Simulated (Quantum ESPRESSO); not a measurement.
# BP (F-43m): what a setting does to the phonons, part 3 of 8

Which settings are enough for the phonons of BP (F-43m)?

Quantum ESPRESSO 7.5; DFT LDA, scalar-relativistic, plane waves, PseudoDojo norm-conserving pseudopotentials.

So far. Step 6 (Zone-centre analysis): The rule moves no optical mode by more than 0.1 cm⁻¹. Step 7 (The LO-TO splitting (1 0 0)): The field moves one mode, from 821 to 829 cm⁻¹; the others stay. The relaxed cell has a = 4.487 Å (conventional setting).

### Step 11. Zone-centre response, cutoff 38 Ry

It starts from a fresh copy of the ground state of step 10.

ph.in reads:

```
phonons
&INPUTPH
  prefix = 'x'
  outdir = './tmp'
  fildyn = 's.dyn'
  tr2_ph = 1.0d-18
  epsil  = .true.
/
0.000000000000 0.000000000000 0.000000000000
```

Run with:

```bash
$ OMP_NUM_THREADS=1 mpirun -n 4 ph.x -nk 4 -in ph.in > ph.out
```

What it wrote:

```text
[banners, grids, parts of the stress and lines that vanish by symmetry left out]
[banner, memory and clock lines left out]
Program PHONON v.7.5

[...]
Exchange-correlation= PW
                           (   1   4   0   0   0   0   0)
[...]
kinetic-energy cut-off    =      38.0000  Ry
     charge density cut-off    =     152.0000  Ry
     convergence threshold     =      1.0E-18
[...]
Exchange-correlation= PW
                           (   1   4   0   0   0   0   0)
[...]
q = (   0.0000000   0.0000000   0.0000000 )
     25 Sym.Ops. (with q -> -q+G )
     G cutoff =  276.7946  (   4909 G-vectors)     FFT grid: ( 24, 24, 24)
     number of k points=    72
[...]
Mode symmetry, T_d (-43m)  point group:
[...]
Dielectric constant
[...]
End of electric fields calculation
          Dielectric constant in cartesian axis
          (       9.210412831      -0.000000000      -0.000000000 )
[...]
Ey  (       -0.00000       -0.61122        0.00000 )
      Ez  (       -0.00000        0.00000       -0.61122 )
           atom    2  P     Mean Z*:        0.60725
      Ex  (        0.60725       -0.00000       -0.00000 )
      Ey  (        0.00000        0.60725        0.00000 )
      Ez  (       -0.00000        0.00000        0.60725 )
          Effective charges Sum: Mean:       -0.00397
[...]
Effective charges (d Force / dE) in cartesian axis with asr applied:
           atom    1  B     Mean Z*:       -0.60924
[...]
atom    2  P     Mean Z*:        0.60924
[...]
q = (    0.000000000   0.000000000   0.000000000 )
[...]
freq (    1) =      -0.016869 [THz] =      -0.562689 [cm-1]
     freq (    2) =      -0.016869 [THz] =      -0.562689 [cm-1]
     freq (    3) =      -0.016869 [THz] =      -0.562689 [cm-1]
     freq (    4) =      24.667357 [THz] =     822.814477 [cm-1]
     freq (    5) =      24.667357 [THz] =     822.814477 [cm-1]
     freq (    6) =      24.667357 [THz] =     822.814477 [cm-1]
[...]
Mode symmetry, T_d (-43m)  point group:
     freq (   1-   3) =         -0.6  [cm-1]   --> T_2  G_15 P_4   I+R
     freq (   4-   6) =        822.8  [cm-1]   --> T_2  G_15 P_4   I+R
```

The job ended after 32 s (4 MPI ranks of Arm Neoverse N1, shared host).

### Step 12. Ground state, cutoff 49 Ry

scf.in reads:

```
&CONTROL
  calculation = 'scf'
  prefix      = 'x'
  outdir      = './tmp'
  pseudo_dir  = './pseudo'
  tprnfor     = .true.
  tstress     = .true.
/
&SYSTEM
  ibrav       = 2
  celldm(1)   = 8.47884898
  nat         = 2
  ntyp        = 2
  ecutwfc     = 49.0
  occupations = 'fixed'
  nbnd        = 6
/
&ELECTRONS
  conv_thr         = 1.0d-12
  mixing_beta      = 0.7
  electron_maxstep = 100
/
ATOMIC_SPECIES
 B      10.8100  B.upf
 P      30.9738  P.upf
ATOMIC_POSITIONS crystal
 B      0.000000000   0.000000000   0.000000000
 P      0.250000000   0.250000000   0.250000000
K_POINTS automatic
 12 12 12 0 0 0
```

Run with:

```bash
$ OMP_NUM_THREADS=1 mpirun -n 4 pw.x -nk 4 -in scf.in > scf.out
```

What it wrote:

```text
[banners, grids, parts of the stress and lines that vanish by symmetry left out]
[banner, memory and clock lines left out]
Program PWSCF v.7.5

[...]
kinetic-energy cutoff     =      49.0000  Ry
     charge density cutoff     =     196.0000  Ry
     scf convergence threshold =      1.0E-12
[...]
Exchange-correlation= SLA  PW   NOGX NOGC
                           (   1   4   0   0   0   0   0)
[...]
24 Sym. Ops. (no inversion) found
[...]
number of k points=    72
[...]
c_bands:  1 eigenvalues not converged
[...]
End of self-consistent calculation
[...]
highest occupied, lowest unoccupied level (ev):     9.4955   10.6442
!    total energy              =     -19.88848253 Ry
[...]
convergence has been achieved in  10 iterations
[...]
atom    1 type  1   force =     0.00000000    0.00000000    0.00000000
     atom    2 type  2   force =     0.00000000    0.00000000    0.00000000
     Total force =     0.000000     Total SCF correction =     0.000000
[...]
total   stress  (Ry/bohr**3)                   (kbar)     P=      -11.11
[...]
XML data file, charge density, pseudopotentials, collected wavefunctions
```

Wall time 5 s (4 MPI ranks).

### Step 13. Linear response at Γ, cutoff 49 Ry

It starts from a fresh copy of the ground state of step 12.

ph.in is that of step 11.

Run with:

```bash
$ OMP_NUM_THREADS=1 mpirun -n 4 ph.x -nk 4 -in ph.in > ph.out
```

What it wrote:

```text
[banners, grids, parts of the stress and lines that vanish by symmetry left out]
[banner, memory and clock lines left out]
Program PHONON v.7.5

[...]
Exchange-correlation= PW
                           (   1   4   0   0   0   0   0)
[...]
kinetic-energy cut-off    =      49.0000  Ry
     charge density cut-off    =     196.0000  Ry
     convergence threshold     =      1.0E-18
[...]
Exchange-correlation= PW
                           (   1   4   0   0   0   0   0)
[...]
q = (   0.0000000   0.0000000   0.0000000 )
     25 Sym.Ops. (with q -> -q+G )
     G cutoff =  356.9194  (   7119 G-vectors)     FFT grid: ( 27, 27, 27)
     number of k points=    72
[...]
Mode symmetry, T_d (-43m)  point group:
[...]
Dielectric constant
[...]
End of electric fields calculation
          Dielectric constant in cartesian axis
          (       9.172238182       0.000000000       0.000000000 )
[...]
Ey  (       -0.00000       -0.63725        0.00000 )
      Ez  (        0.00000        0.00000       -0.63725 )
           atom    2  P     Mean Z*:        0.63401
      Ex  (        0.63401       -0.00000        0.00000 )
      Ey  (       -0.00000        0.63401        0.00000 )
      Ez  (        0.00000        0.00000        0.63401 )
          Effective charges Sum: Mean:       -0.00324
[...]
Effective charges (d Force / dE) in cartesian axis with asr applied:
           atom    1  B     Mean Z*:       -0.63563
[...]
atom    2  P     Mean Z*:        0.63563
[...]
q = (    0.000000000   0.000000000   0.000000000 )
[...]
freq (    1) =      -0.014920 [THz] =      -0.497664 [cm-1]
     freq (    2) =      -0.014920 [THz] =      -0.497664 [cm-1]
     freq (    3) =      -0.014920 [THz] =      -0.497664 [cm-1]
     freq (    4) =      24.630265 [THz] =     821.577216 [cm-1]
     freq (    5) =      24.630265 [THz] =     821.577216 [cm-1]
     freq (    6) =      24.630265 [THz] =     821.577216 [cm-1]
[...]
Mode symmetry, T_d (-43m)  point group:
     freq (   1-   3) =         -0.5  [cm-1]   --> T_2  G_15 P_4   I+R
     freq (   4-   6) =        821.6  [cm-1]   --> T_2  G_15 P_4   I+R
```

Elapsed: 58 s, on 4 MPI ranks.

### Step 14. Ground state, cutoff 61 Ry

Edit scf.in of step 12 so:

```diff
@@ -13,3 +13,3 @@
   ntyp        = 2
-  ecutwfc     = 49.0
+  ecutwfc     = 61.0
   occupations = 'fixed'
```

Run with:

```bash
$ OMP_NUM_THREADS=1 mpirun -n 4 pw.x -nk 4 -in scf.in > scf.out
```

What it wrote:

```text
[banners, grids, parts of the stress and lines that vanish by symmetry left out]
[banner, memory and clock lines left out]
Program PWSCF v.7.5

[...]
kinetic-energy cutoff     =      61.0000  Ry
     charge density cutoff     =     244.0000  Ry
     scf convergence threshold =      1.0E-12
[...]
Exchange-correlation= SLA  PW   NOGX NOGC
                           (   1   4   0   0   0   0   0)
[...]
24 Sym. Ops. (no inversion) found
[...]
number of k points=    72
[...]
c_bands:  1 eigenvalues not converged
     c_bands:  1 eigenvalues not converged
[...]
End of self-consistent calculation
[...]
highest occupied, lowest unoccupied level (ev):     9.4876   10.6432
!    total energy              =     -19.89142113 Ry
[...]
convergence has been achieved in  10 iterations
[...]
atom    1 type  1   force =     0.00000000    0.00000000    0.00000000
     atom    2 type  2   force =     0.00000000    0.00000000    0.00000000
     Total force =     0.000000     Total SCF correction =     0.000000
[...]
total   stress  (Ry/bohr**3)                   (kbar)     P=       -3.47
[...]
XML data file, charge density, pseudopotentials, collected wavefunctions
```

Run time: 5.8 s. Hardware: 4 MPI ranks; 23 s of CPU time.

### Step 15. Zone-centre response, cutoff 61 Ry

It starts from a fresh copy of the ground state of step 14.

ph.in is that of step 13.

Run with:

```bash
$ OMP_NUM_THREADS=1 mpirun -n 4 ph.x -nk 4 -in ph.in > ph.out
```

What it wrote:

```text
[banners, grids, parts of the stress and lines that vanish by symmetry left out]
[banner, memory and clock lines left out]
Program PHONON v.7.5

[...]
Exchange-correlation= PW
                           (   1   4   0   0   0   0   0)
[...]
kinetic-energy cut-off    =      61.0000  Ry
     charge density cut-off    =     244.0000  Ry
     convergence threshold     =      1.0E-18
[...]
Exchange-correlation= PW
                           (   1   4   0   0   0   0   0)
[...]
q = (   0.0000000   0.0000000   0.0000000 )
     25 Sym.Ops. (with q -> -q+G )
     G cutoff =  444.3282  (   9841 G-vectors)     FFT grid: ( 30, 30, 30)
     number of k points=    72
[...]
Mode symmetry, T_d (-43m)  point group:
[...]
Dielectric constant
[...]
End of electric fields calculation
          Dielectric constant in cartesian axis
          (       9.161487575       0.000000000       0.000000000 )
[...]
Ey  (       -0.00000       -0.64432       -0.00000 )
      Ez  (       -0.00000       -0.00000       -0.64432 )
           atom    2  P     Mean Z*:        0.64085
      Ex  (        0.64085        0.00000        0.00000 )
      Ey  (        0.00000        0.64085       -0.00000 )
      Ez  (        0.00000       -0.00000        0.64085 )
          Effective charges Sum: Mean:       -0.00347
[...]
Effective charges (d Force / dE) in cartesian axis with asr applied:
           atom    1  B     Mean Z*:       -0.64259
[...]
atom    2  P     Mean Z*:        0.64259
[...]
q = (    0.000000000   0.000000000   0.000000000 )
[...]
freq (    1) =      -0.016419 [THz] =      -0.547693 [cm-1]
     freq (    2) =      -0.016419 [THz] =      -0.547693 [cm-1]
     freq (    3) =      -0.016419 [THz] =      -0.547693 [cm-1]
     freq (    4) =      24.629165 [THz] =     821.540519 [cm-1]
     freq (    5) =      24.629165 [THz] =     821.540519 [cm-1]
     freq (    6) =      24.629165 [THz] =     821.540519 [cm-1]
[...]
Mode symmetry, T_d (-43m)  point group:
     freq (   1-   3) =         -0.5  [cm-1]   --> T_2  G_15 P_4   I+R
     freq (   4-   6) =        821.5  [cm-1]   --> T_2  G_15 P_4   I+R
```

Elapsed: 63 s, on 4 MPI ranks; 4.2 min of CPU time.

The highest optical mode without the LO-TO term lies at 821.5 cm⁻¹, -0.0 from the run before.

### Step 16. Zone-centre response, cutoff 76 Ry

It starts from a fresh copy of the ground state of step 4.

ph.in is that of step 15.

What it wrote:

```text
[banners, grids, parts of the stress and lines that vanish by symmetry left out]
[banner, memory and clock lines left out]
Program PHONON v.7.5

[...]
Exchange-correlation= PW
                           (   1   4   0   0   0   0   0)
[...]
kinetic-energy cut-off    =      76.0000  Ry
     charge density cut-off    =     304.0000  Ry
     convergence threshold     =      1.0E-18
[...]
Exchange-correlation= PW
                           (   1   4   0   0   0   0   0)
[...]
q = (   0.0000000   0.0000000   0.0000000 )
     25 Sym.Ops. (with q -> -q+G )
     G cutoff =  553.5892  (  13635 G-vectors)     FFT grid: ( 36, 36, 36)
     number of k points=    72
[...]
Mode symmetry, T_d (-43m)  point group:
[...]
Dielectric constant
[...]
End of electric fields calculation
          Dielectric constant in cartesian axis
          (       9.159320760       0.000000000       0.000000000 )
[...]
Ey  (        0.00000       -0.64571        0.00000 )
      Ez  (        0.00000        0.00000       -0.64571 )
           atom    2  P     Mean Z*:        0.64207
      Ex  (        0.64207        0.00000        0.00000 )
      Ey  (        0.00000        0.64207        0.00000 )
      Ez  (        0.00000        0.00000        0.64207 )
          Effective charges Sum: Mean:       -0.00364
[...]
Effective charges (d Force / dE) in cartesian axis with asr applied:
           atom    1  B     Mean Z*:       -0.64389
[...]
atom    2  P     Mean Z*:        0.64389
[...]
q = (    0.000000000   0.000000000   0.000000000 )
[...]
freq (    1) =      -0.015733 [THz] =      -0.524809 [cm-1]
     freq (    2) =      -0.015733 [THz] =      -0.524809 [cm-1]
     freq (    3) =      -0.015733 [THz] =      -0.524809 [cm-1]
     freq (    4) =      24.623570 [THz] =     821.353891 [cm-1]
     freq (    5) =      24.623570 [THz] =     821.353891 [cm-1]
     freq (    6) =      24.623570 [THz] =     821.353891 [cm-1]
[...]
Mode symmetry, T_d (-43m)  point group:
     freq (   1-   3) =         -0.5  [cm-1]   --> T_2  G_15 P_4   I+R
     freq (   4-   6) =        821.4  [cm-1]   --> T_2  G_15 P_4   I+R
```

Wall time 1.8 min (4 MPI ranks); 7.4 min of CPU time.

The highest optical mode without the LO-TO term lies at 821.4 cm⁻¹, -0.2 from the run before.

### Step 17. Ground state, cutoff 95 Ry

Edit scf.in of step 14 so:

```diff
@@ -13,3 +13,3 @@
   ntyp        = 2
-  ecutwfc     = 61.0
+  ecutwfc     = 95.0
   occupations = 'fixed'
```

Run with:

```bash
$ OMP_NUM_THREADS=1 mpirun -n 4 pw.x -nk 4 -in scf.in > scf.out
```

What it wrote:

```text
[banners, grids, parts of the stress and lines that vanish by symmetry left out]
[banner, memory and clock lines left out]
Program PWSCF v.7.5

[...]
kinetic-energy cutoff     =      95.0000  Ry
     charge density cutoff     =     380.0000  Ry
     scf convergence threshold =      1.0E-12
[...]
Exchange-correlation= SLA  PW   NOGX NOGC
                           (   1   4   0   0   0   0   0)
[...]
24 Sym. Ops. (no inversion) found
[...]
number of k points=    72
[...]
End of self-consistent calculation
[...]
highest occupied, lowest unoccupied level (ev):     9.4858   10.6429
!    total energy              =     -19.89215560 Ry
[...]
convergence has been achieved in  10 iterations
[...]
atom    1 type  1   force =     0.00000000    0.00000000   -0.00000000
     atom    2 type  2   force =     0.00000000    0.00000000    0.00000000
     Total force =     0.000000     Total SCF correction =     0.000000
[...]
total   stress  (Ry/bohr**3)                   (kbar)     P=        0.30
[...]
XML data file, charge density, pseudopotentials, collected wavefunctions
```

The job ended after 12 s (4 MPI ranks; 46 s of CPU time).

### Step 18. Zone-centre response, cutoff 95 Ry

It starts from a fresh copy of the ground state of step 17.

ph.in is that of step 16.

Run with:

```bash
$ OMP_NUM_THREADS=1 mpirun -n 4 ph.x -nk 4 -in ph.in > ph.out
```

What it wrote:

```text
[banners, grids, parts of the stress and lines that vanish by symmetry left out]
[banner, memory and clock lines left out]
Program PHONON v.7.5

[...]
Exchange-correlation= PW
                           (   1   4   0   0   0   0   0)
[...]
kinetic-energy cut-off    =      95.0000  Ry
     charge density cut-off    =     380.0000  Ry
     convergence threshold     =      1.0E-18
[...]
Exchange-correlation= PW
                           (   1   4   0   0   0   0   0)
[...]
q = (   0.0000000   0.0000000   0.0000000 )
     25 Sym.Ops. (with q -> -q+G )
     G cutoff =  691.9866  (  19027 G-vectors)     FFT grid: ( 40, 40, 40)
     number of k points=    72
[...]
Mode symmetry, T_d (-43m)  point group:
[...]
Dielectric constant
[...]
End of electric fields calculation
          Dielectric constant in cartesian axis
          (       9.159204801       0.000000000      -0.000000000 )
[...]
Ey  (        0.00000       -0.64578        0.00000 )
      Ez  (       -0.00000        0.00000       -0.64578 )
           atom    2  P     Mean Z*:        0.64215
      Ex  (        0.64215        0.00000        0.00000 )
      Ey  (        0.00000        0.64215       -0.00000 )
      Ez  (        0.00000        0.00000        0.64215 )
          Effective charges Sum: Mean:       -0.00363
[...]
Effective charges (d Force / dE) in cartesian axis with asr applied:
           atom    1  B     Mean Z*:       -0.64396
[...]
atom    2  P     Mean Z*:        0.64396
[...]
q = (    0.000000000   0.000000000   0.000000000 )
[...]
freq (    1) =      -0.016555 [THz] =      -0.552215 [cm-1]
     freq (    2) =      -0.016555 [THz] =      -0.552215 [cm-1]
     freq (    3) =      -0.016555 [THz] =      -0.552215 [cm-1]
     freq (    4) =      24.622147 [THz] =     821.306403 [cm-1]
     freq (    5) =      24.622147 [THz] =     821.306403 [cm-1]
     freq (    6) =      24.622147 [THz] =     821.306403 [cm-1]
[...]
Mode symmetry, T_d (-43m)  point group:
     freq (   1-   3) =         -0.6  [cm-1]   --> T_2  G_15 P_4   I+R
     freq (   4-   6) =        821.3  [cm-1]   --> T_2  G_15 P_4   I+R
```

Elapsed: 2.4 min, on 4 MPI ranks.

The highest optical mode without the LO-TO term lies at 821.3 cm⁻¹, -0.0 from the run before.

### Step 19. The series together: ecutwfc

No sum rule. Series, by row:

```csv
ecutwfc (Ry),mode 1 (cm⁻¹),mode 2 (cm⁻¹),mode 3 (cm⁻¹),mode 4 (cm⁻¹),mode 5 (cm⁻¹),mode 6 (cm⁻¹),mean ε∞,pressure (GPa),CPU time (s)
27,-0.69,-0.69,-0.69,822,822,822,9.307,-5,54.1
38,-0.56,-0.56,-0.56,822.8,822.8,822.8,9.21,-2.36,141.5
49,-0.5,-0.5,-0.5,821.6,821.6,821.6,9.172,-1.11,252.1
61,-0.55,-0.55,-0.55,821.5,821.5,821.5,9.162,-0.35,274.8
76,-0.52,-0.52,-0.52,821.4,821.4,821.4,9.159,-0.01,477
95,-0.55,-0.55,-0.55,821.3,821.3,821.3,9.159,0.03,628.7
```

Shifts of the modes along the series. The frequency less that of the tightest run, optical mode 1 by ecutwfc:

```csv
ecutwfc (Ry),"frequency less that of the tightest run, optical mode 1 (cm⁻¹)"
27.0,0.7
38.0,1.5
49.0,0.27
61.0,0.23
76.0,0.04
95.0,0
```

The optical modes lie up to 1.5 cm⁻¹ from the reference run of the series, and 0.04 cm⁻¹ in the run next to it. These are the frequencies of ph.x before the sum rule.

### Step 20. Self-consistent run for the response, k mesh 2×2×2

Edit scf.in of step 17 so:

```diff
@@ -13,3 +13,3 @@
   ntyp        = 2
-  ecutwfc     = 95.0
+  ecutwfc     = 76.0
   occupations = 'fixed'
@@ -29,2 +29,2 @@
 K_POINTS automatic
- 12 12 12 0 0 0
+ 2 2 2 0 0 0
```

Run with:

```bash
$ OMP_NUM_THREADS=1 mpirun -n 4 pw.x -nk 2 -in scf.in > scf.out
```

What it wrote:

```text
[banners, grids, parts of the stress and lines that vanish by symmetry left out]
[banner, memory and clock lines left out]
Program PWSCF v.7.5

[...]
kinetic-energy cutoff     =      76.0000  Ry
     charge density cutoff     =     304.0000  Ry
     scf convergence threshold =      1.0E-12
[...]
Exchange-correlation= SLA  PW   NOGX NOGC
                           (   1   4   0   0   0   0   0)
[...]
24 Sym. Ops. (no inversion) found
[...]
number of k points=     3
[...]
End of self-consistent calculation
[...]
highest occupied, lowest unoccupied level (ev):     9.8384   10.8408
!    total energy              =     -19.67451065 Ry
[...]
convergence has been achieved in  12 iterations
[...]
atom    1 type  1   force =     0.00000000    0.00000000    0.00000000
     atom    2 type  2   force =     0.00000000    0.00000000    0.00000000
     Total force =     0.000000     Total SCF correction =     0.000000
[...]
total   stress  (Ry/bohr**3)                   (kbar)     P=      156.75
[...]
XML data file, charge density, pseudopotentials, collected wavefunctions
```

Elapsed: 1.6 s, on 4 MPI ranks; 5.9 s of CPU time.

(Continued in part 4 of 8.)

[Host names and launcher messages were left out of these logs when they were recorded.]

[Logs are printed without paths, hosts, clocks, repeated set-up lines and the standing remarks that a program may print on its own settings, such as how far it seeks lower states.]

[Hosts, paths, dates, database ids (printed as entryN), source tags and the programs' standing remarks are cut or masked in the printed files.]
